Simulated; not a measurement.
# Meshes and cutoff for the phonons of Be2B (Fm-3m)

How do the frequencies of Be2B (Fm-3m) move with q mesh, k mesh and cutoff?

Main program and level: unnamed code; DFT PBEsol, scalar-relativistic, plane waves, PAW; PAW set soft_1.

Report form: the programs' logs are mostly left out.

**1. Starting point**

Symmetry: Fm-3m, No. 225, cubic system. Conventional cell: a = 4.553 Å, b = 4.553 Å, c = 4.553 Å, α = 90.00°, β = 90.00°, γ = 90.00°. Nearest to Be lie 4 B at 1.97 Å. Nearest to B lie 8 Be at 1.97 Å. Farther neighbours are not listed.

**2. Relaxing to small forces for the phonons**

Phonons need a cell at rest on their own settings, so the relaxation is repeated with tight tolerances on forces and stress, using the mesh and the filling of the phonon run that follows.

Contents of input.yaml:

```yaml
crystal:
  lattice:
    - [0.0, 2.2763821514, 2.2763821514]
    - [2.2763821514, 0.0, 2.2763821514]
    - [2.2763821514, 2.2763821514, 0.0]
  atoms:
    - { symbol: Be, position: [0.25, 0.25, 0.25] }
    - { symbol: Be, position: [0.75, 0.75, 0.75] }
    - { symbol: B, position: [0.0, 0.0, 0.0] }
kpoints:
  mp_grid: { grid: [16, 16, 16] }
hamiltonian:
  xc: pbesol
  pseudopotentials: { kind: paw, paw: { folder: soft_1 }, xc_functional: pbe }
scf:
  occupations: { method: methfessel_paxton, width: 0.2 }
output:
  forces: true
  stress: true
  eigenvalues: true
relax:
  adjacent_minimum: "off"
  f_tol: 0.001
  max_steps: 60
  cell: { stress_tol: 0.01 }
```

On the command line:

```
$ dft run input.yaml --threads 4 --pin off --max-ram 10240MiB --backend cpu --events-out ev --progress --plain --runs-dir out
```

Run time: 1.5 s. Hardware: 4 threads of AMD EPYC 7R13 (Zen 3), shared host; peak memory 0.4 GiB; 4.8 s of CPU time.

Little changed from the start: no atom moved by 0.005 Å and no cell edge by 0.1 %.

This step gave:

```yaml
pressure: -0.005415 GPa
volume_per_atom: 7.864 Å³
gap_on_the_k_mesh: 0 eV
```

The forces vanish by symmetry and the pressure is -0.005 GPa, within the tolerances set. The cell now holds 7.86 Å³/atom.

**3. Phonons on a q mesh**

Stability and thermal properties need the whole zone. Linear response on a 4×4×4 q mesh gives force constants as far as a supercell of that size would.

input.yaml, the sections that differ from step 2:

```yaml
crystal:
  lattice:
    - [0.0, 2.2763530371, 2.2763530371]
    - [2.2763530371, 0.0, 2.2763530371]
    - [2.2763530371, 2.2763530371, 0.0]
  atoms:
    - { symbol: Be, position: [0.25, 0.25, 0.25] }
    - { symbol: Be, position: [0.75, 0.75, 0.75] }
    - { symbol: B, position: [0.0, 0.0, 0.0] }
output:
  eigenvalues: true
phonons:
  method: dfpt
  qmesh: [4, 4, 4]
  temperatures: { t_max: 1000, t_step: 50 }
  qpath:
    path:
      - [[0.0, 0.0, 0.0], [0.5, 0.0, 0.5], [0.625, 0.25, 0.625]]
      - [[0.375, 0.375, 0.75], [0.0, 0.0, 0.0], [0.5, 0.5, 0.5], [0.5, 0.25, 0.75], [0.5, 0.0, 0.5]]
    npoints: 10
# kpoints, hamiltonian, scf: as in step 2
# relax: removed
```

It took 94 s on 4 threads; peak memory 2.1 GiB; 5.8 min of CPU time.

This step gave:

| Property | Result |
| --- | --- |
| sum-rule residual before enforcement | 2.35e-5 eV/Å² |
| lowest frequency on the path | 0 cm⁻¹ |
| point group | m-3m |
| highest frequency on the path or at a solved wavevector | 720.7 cm⁻¹ |
| mean frequency | 521 cm⁻¹ |
| Debye temperature (second moment) | 1000 K |
| logarithmic mean frequency | 500.6 cm⁻¹ |
| highest optical mode at the zone centre (no LO-TO term) | 704.1 cm⁻¹ |
| lowest optical zone-centre mode | 512.1 cm⁻¹ |
| lowest mode on the q mesh (acoustic modes at Γ apart) | 220.6 cm⁻¹ |
| zero-point energy per atom | 96.89 meV |
| heat capacity at 300 K | 15.21 J/(mol atoms K) |
| vibrational entropy at 300 K | 8.883 J/(mol atoms K) |

Frequencies (cm⁻¹) solved at each irreducible wavevector; negative means imaginary. Frequencies by wavevector, by row:

```
q in reciprocal lattice units  star  mode 1  mode 2  mode 3  mode 4  mode 5  mode 6  mode 7  mode 8  mode 9
                        0 0 0     1       0       0       0   512.1   512.1   512.1   704.1   704.1   704.1
                     0 0 0.25     8   220.6   220.6   360.1   486.5   493.9   493.9   642.4   705.4   705.4
                     0 0 -0.5     4   331.7   331.7   481.1   481.1   506.1   566.9   662.5   702.7   702.7
                  0 0.25 0.25     6   285.9   285.9   385.3   469.9     503     503   668.5   690.6   690.6
                  0 0.25 -0.5    24   382.9   391.4   465.4   465.9     521   548.3   655.2   692.5     697
                 0 0.25 -0.25    12   329.5   363.9   455.1   488.2   496.5   501.2   654.6   660.4   714.7
                  0 -0.5 -0.5     3   419.4   419.4   481.3   481.3   482.9   514.3   652.1   686.9   686.9
              0.25 -0.5 -0.25     6   413.2   434.7   471.5   471.5   493.2   614.9   660.4   660.4   700.2
```

Interpolated from a 4×4×4 q mesh. The phonon branches at the labelled points (cm⁻¹):

```
    point  branch 1  branch 2  branch 3  branch 4  branch 5  branch 6  branch 7  branch 8  branch 9
        Γ         0         0         0       512       512       512       704       704       704
  halfway       286       286       385       470       503       503       668       691       691
        X       419       419       481       481       483       514       652       687       687
  halfway       422       429       470       470       487       548       651       688       690
        U       429       434       439       476       501       576       647       688       698
jump to K       429       434       439       476       501       576       647       688       698
  halfway       255       295       412       478       487       489       649       666       721
        Γ         0         0         0       512       512       512       704       704       704
  halfway       221       221       360       486       494       494       642       705       705
        L       332       332       481       481       506       567       662       703       703
  halfway       373       394       458       468       538       553       668       676       705
        W       413       435       472       472       493       615       660       660       700
  halfway       417       446       452       477       488       571       650       682       696
        X       419       419       481       481       483       514       652       687       687
```

Symmetry leaves 8 wavevectors to solve. The lowest mode among them, the acoustic zeros apart, lies at q = (0, 0, 0.25) and is real, 221 cm⁻¹.

**4. Another q mesh, q mesh 2×2×2**

The q mesh is changed to 2×2×2, to see how far the force constants must reach.

Edit input.yaml of step 3 so:

```diff
@@ -20,3 +20,3 @@
   method: dfpt
-  qmesh: [4, 4, 4]
+  qmesh: [2, 2, 2]
   temperatures: { t_max: 1000, t_step: 50 }
```

Run time: 14 s. Hardware: 4 threads; peak memory 0.86 GiB.

This step gave:

- highest frequency on the path or at a solved wavevector: 704.1 cm⁻¹
- mean frequency: 522.5 cm⁻¹
- lowest mode on the q mesh (acoustic modes at Γ apart): 331.7 cm⁻¹
- edges of the widest gap between branches, on path and mesh: 566.9, 652.1 cm⁻¹

Frequencies (cm⁻¹) solved at each irreducible wavevector; negative means imaginary. Frequencies by wavevector, by row:

```
q in reciprocal lattice units  star  mode 1  mode 2  mode 3  mode 4  mode 5  mode 6  mode 7  mode 8  mode 9
                        0 0 0     1       0       0       0   512.1   512.1   512.1   704.1   704.1   704.1
                     0 0 -0.5     4   331.7   331.7   481.1   481.1   506.1   566.9   662.5   702.7   702.7
                  0 -0.5 -0.5     3   419.4   419.4   481.3   481.3   482.9   514.3   652.1   686.9   686.9
```

Interpolated from a 2×2×2 q mesh, rough between the solved points. The phonon branches at the labelled points (cm⁻¹):

```
    point  branch 1  branch 2  branch 3  branch 4  branch 5  branch 6  branch 7  branch 8  branch 9
        Γ         0         0         0       512       512       512       704       704       704
  halfway       252       252       345       502       540       540       690       690       694
        X       419       419       481       481       483       514       652       687       687
  halfway       426       429       469       480       480       530       653       683       687
        U       432       434       452       477       488       551       659       674       687
jump to K       432       434       452       477       488       551       659       674       687
  halfway       231       271       388       512       525       542       690       692       696
        Γ         0         0         0       512       512       512       704       704       704
  halfway       200       200       337       517       517       544       691       700       700
        L       332       332       481       481       506       567       662       703       703
  halfway       372       385       475       482       528       539       663       686       692
        W       449       454       465       468       468       553       664       664       684
  halfway       431       438       464       477       481       537       654       679       686
        X       419       419       481       481       483       514       652       687       687
```

The mean frequency is 522.5 cm⁻¹, +1.5 cm⁻¹ against the base run.

The highest branch reaches 704 cm⁻¹ on this path, at Γ. No branch goes imaginary on this path.

**5. Another q mesh, k-mesh 18×18×18, q mesh 3×3×3**

The q mesh is changed to 3×3×3, to see how far the force constants must reach; the k mesh is 18×18×18, against 16×16×16 in the base run, so that the q mesh divides it.

Edit input.yaml of step 4 so:

```diff
@@ -10,3 +10,3 @@
 kpoints:
-  mp_grid: { grid: [16, 16, 16] }
+  mp_grid: { grid: [18, 18, 18] }
 hamiltonian:
@@ -20,3 +20,3 @@
   method: dfpt
-  qmesh: [2, 2, 2]
+  qmesh: [3, 3, 3]
   temperatures: { t_max: 1000, t_step: 50 }
```

Wall time 57 s (4 threads); peak memory 1.7 GiB; 3.5 min of CPU time.

Numbers from this step:

* sum-rule residual before enforcement: 2.01e-5 eV/Å²
* highest frequency on the path or at a solved wavevector: 713.2 cm⁻¹
* mean frequency: 524.2 cm⁻¹
* Debye temperature (second moment): 1005 K
* logarithmic mean frequency: 504.2 cm⁻¹
* highest optical mode at the zone centre (no LO-TO term): 699.2 cm⁻¹
* lowest optical zone-centre mode: 500.4 cm⁻¹
* lowest mode on the q mesh (acoustic modes at Γ apart): 280.4 cm⁻¹
* zero-point energy per atom: 97.49 meV
* heat capacity at 300 K: 15.13 J/(mol atoms K)
* vibrational entropy at 300 K: 8.759 J/(mol atoms K)
* edges of the widest gap between branches, on path and mesh: 589.5, 628.1 cm⁻¹

Frequencies (cm⁻¹) solved at each irreducible wavevector; negative means imaginary. Frequencies by wavevector, by row:

```
q in reciprocal lattice units  star  mode 1  mode 2  mode 3  mode 4  mode 5  mode 6  mode 7  mode 8  mode 9
                        0 0 0     1       0       0       0   500.4   500.4   500.4   699.2   699.2   699.2
                   0 0 0.3333     8   280.4   280.4   445.5   491.8   491.8   527.1   651.4   706.4   706.4
              0 0.3333 0.3333     6   357.2   357.2   474.7   475.1   493.5   493.5   645.5   690.2   690.2
             0 0.3333 -0.3333    12     413   421.3   437.5   495.1   508.5   573.9   650.2   685.8   709.3
```

The mean frequency is 524.2 cm⁻¹, +3.2 cm⁻¹ against the base run, whose k mesh differs too.

**6. Another k mesh, k-mesh 6×6×6, q mesh 2×2×2**

The k mesh is changed to 6×6×6 on a small fixed q mesh, to find the coarsest that serves.

Edit input.yaml of step 5 so:

```diff
@@ -10,3 +10,3 @@
 kpoints:
-  mp_grid: { grid: [18, 18, 18] }
+  mp_grid: { grid: [6, 6, 6] }
 hamiltonian:
@@ -20,3 +20,3 @@
   method: dfpt
-  qmesh: [3, 3, 3]
+  qmesh: [2, 2, 2]
   temperatures: { t_max: 1000, t_step: 50 }
```

It took 1.9 s on 4 threads; peak memory 0.45 GiB; 6.1 s of CPU time.

The run finished; it serves as a test, and its numbers are not taken as the result.

**7. Another k mesh, k-mesh 8×8×8, q mesh 2×2×2**

The k mesh is changed to 8×8×8 on a small fixed q mesh, to find the coarsest that serves.

Edit input.yaml of step 6 so:

```diff
@@ -10,3 +10,3 @@
 kpoints:
-  mp_grid: { grid: [6, 6, 6] }
+  mp_grid: { grid: [8, 8, 8] }
 hamiltonian:
```

Run time: 3.2 s. Hardware: 4 threads; peak memory 0.47 GiB; 10 s of CPU time.

The run finished; it serves as a test, and its numbers are not taken as the result.

**8. Another k mesh, k-mesh 12×12×12, q mesh 2×2×2**

The k mesh is changed to 12×12×12 on a small fixed q mesh, to find the coarsest that serves.

Edit input.yaml of step 7 so:

```diff
@@ -10,3 +10,3 @@
 kpoints:
-  mp_grid: { grid: [8, 8, 8] }
+  mp_grid: { grid: [12, 12, 12] }
 hamiltonian:
```

Run time: 6.9 s. Hardware: 4 threads; peak memory 0.62 GiB; 25 s of CPU time.

Frequencies (cm⁻¹) solved at each irreducible wavevector; negative means imaginary. Frequencies by wavevector, by row:

```
q in reciprocal lattice units  star  mode 1  mode 2  mode 3  mode 4  mode 5  mode 6  mode 7  mode 8  mode 9
                        0 0 0     1       0       0       0   506.2   506.2   506.2   710.2   710.2   710.2
                     0 0 -0.5     4   331.5   331.5   486.8   486.8   514.4   567.8   666.9   707.5   707.5
                  0 -0.5 -0.5     3   413.9   413.9   480.7   480.7   482.2   489.9     647   687.8   687.8
```

The highest optical mode at the zone centre (no LO-TO term) is 710.2 cm⁻¹, +6.1 cm⁻¹ against the base run.

**9. Another k mesh, q mesh 2×2×2**

The k mesh is changed to 16×16×16 on a small fixed q mesh, to find the coarsest that serves.

Edit input.yaml of step 8 so:

```diff
@@ -10,3 +10,3 @@
 kpoints:
-  mp_grid: { grid: [12, 12, 12] }
+  mp_grid: { grid: [16, 16, 16] }
 hamiltonian:
```

Run time: 15 s. Hardware: 4 threads; peak memory 0.86 GiB.

The highest optical mode at the zone centre (no LO-TO term) is 704.1 cm⁻¹, +0.0 cm⁻¹ against the base run.

**10. Another k mesh, k-mesh 24×24×24, q mesh 2×2×2**

The k mesh is changed to 24×24×24 on a small fixed q mesh, to find the coarsest that serves.

Edit input.yaml of step 9 so:

```diff
@@ -10,3 +10,3 @@
 kpoints:
-  mp_grid: { grid: [16, 16, 16] }
+  mp_grid: { grid: [24, 24, 24] }
 hamiltonian:
```

The job ended after 45 s (4 threads; peak memory 1.9 GiB; 2.8 min of CPU time).

Frequencies (cm⁻¹) solved at each irreducible wavevector; negative means imaginary. Frequencies by wavevector, by row:

```
q in reciprocal lattice units  star  mode 1  mode 2  mode 3  mode 4  mode 5  mode 6  mode 7  mode 8  mode 9
                        0 0 0     1       0       0       0   509.2   509.2   509.2   703.1   703.1   703.1
                     0 0 -0.5     4   331.6   331.6   483.7   483.7   512.1   567.2   667.9   705.6   705.6
                  0 -0.5 -0.5     3   416.1   416.1   481.2   481.2   482.5   503.3   649.3   688.6   688.6
```

The highest optical mode at the zone centre (no LO-TO term) is 703.1 cm⁻¹, -1.0 cm⁻¹ against the base run.

**11. Comparing the runs**

Times are for 4 threads of AMD EPYC 7R13 (Zen 3), shared host. Results by setting:

```
no.    k-mesh  lowest mode on the q mesh (acoustic modes at Γ apart) (cm⁻¹)  highest frequency on the path or at a solved wavevector (cm⁻¹)   time  memory (GiB)
  1  12×12×12                                                         331.5                                                           710.2  6.9 s          0.62
  2  16×16×16                                                         331.7                                                           704.1   15 s          0.86
  3  24×24×24                                                         331.6                                                           705.6   45 s           1.9
```

The runs together. The phonon density of states by wavenumber; read off at these points; values in 1/cm⁻¹/cell:

```
wavenumber (cm⁻¹)  12×12×12  16×16×16  24×24×24
                5         0         0         0
               25    3.0e-5    2.0e-5    2.0e-5
               45    1.2e-4    1.2e-4    1.2e-4
               65    2.6e-4    2.6e-4    2.6e-4
               85    4.5e-4    4.4e-4    4.4e-4
              105    6.9e-4    6.8e-4    6.8e-4
              125    9.8e-4    9.7e-4    9.7e-4
              135   0.00116   0.00114   0.00114
              155   0.00153   0.00151   0.00151
              175   0.00198   0.00196   0.00196
              195    0.0025   0.00247   0.00247
              215    0.0031   0.00306   0.00307
              235   0.00381   0.00375   0.00377
              255   0.00466    0.0046   0.00461
              275   0.00566   0.00558    0.0056
              295   0.00697   0.00685   0.00689
              315   0.00879   0.00861   0.00868
              335    0.0125    0.0122    0.0123
              355    0.0127    0.0125    0.0126
              365    0.0128    0.0126    0.0127
              385    0.0128    0.0127    0.0128
              405    0.0130    0.0128    0.0129
              415    0.0137    0.0133    0.0137
              425    0.0125    0.0134    0.0128
              445    0.0044   0.00481   0.00455
              465    0.0126    0.0128    0.0127
              485    0.0622    0.0604    0.0636
              505    0.0451    0.0432    0.0436
              525    0.0350    0.0331    0.0347
              545    0.0351    0.0392    0.0379
              565   0.00378   0.00344   0.00348
              585         0         0         0
              595         0         0         0
              615         0         0         0
              635         0         0         0
              655   0.00965   0.00784   0.00853
              675     0.043    0.0467    0.0455
              695    0.0819    0.0916     0.102
              715    2.1e-4         -         -
```

(Part 1 of 2 ends here.)

[Logs are printed without paths, hosts, clocks, repeated set-up lines and the standing remarks that a program may print on its own settings, such as how far it seeks lower states.]

[Hosts, paths, dates, database ids (printed as entryN), source tags and the programs' standing remarks are cut or masked in the printed files.]
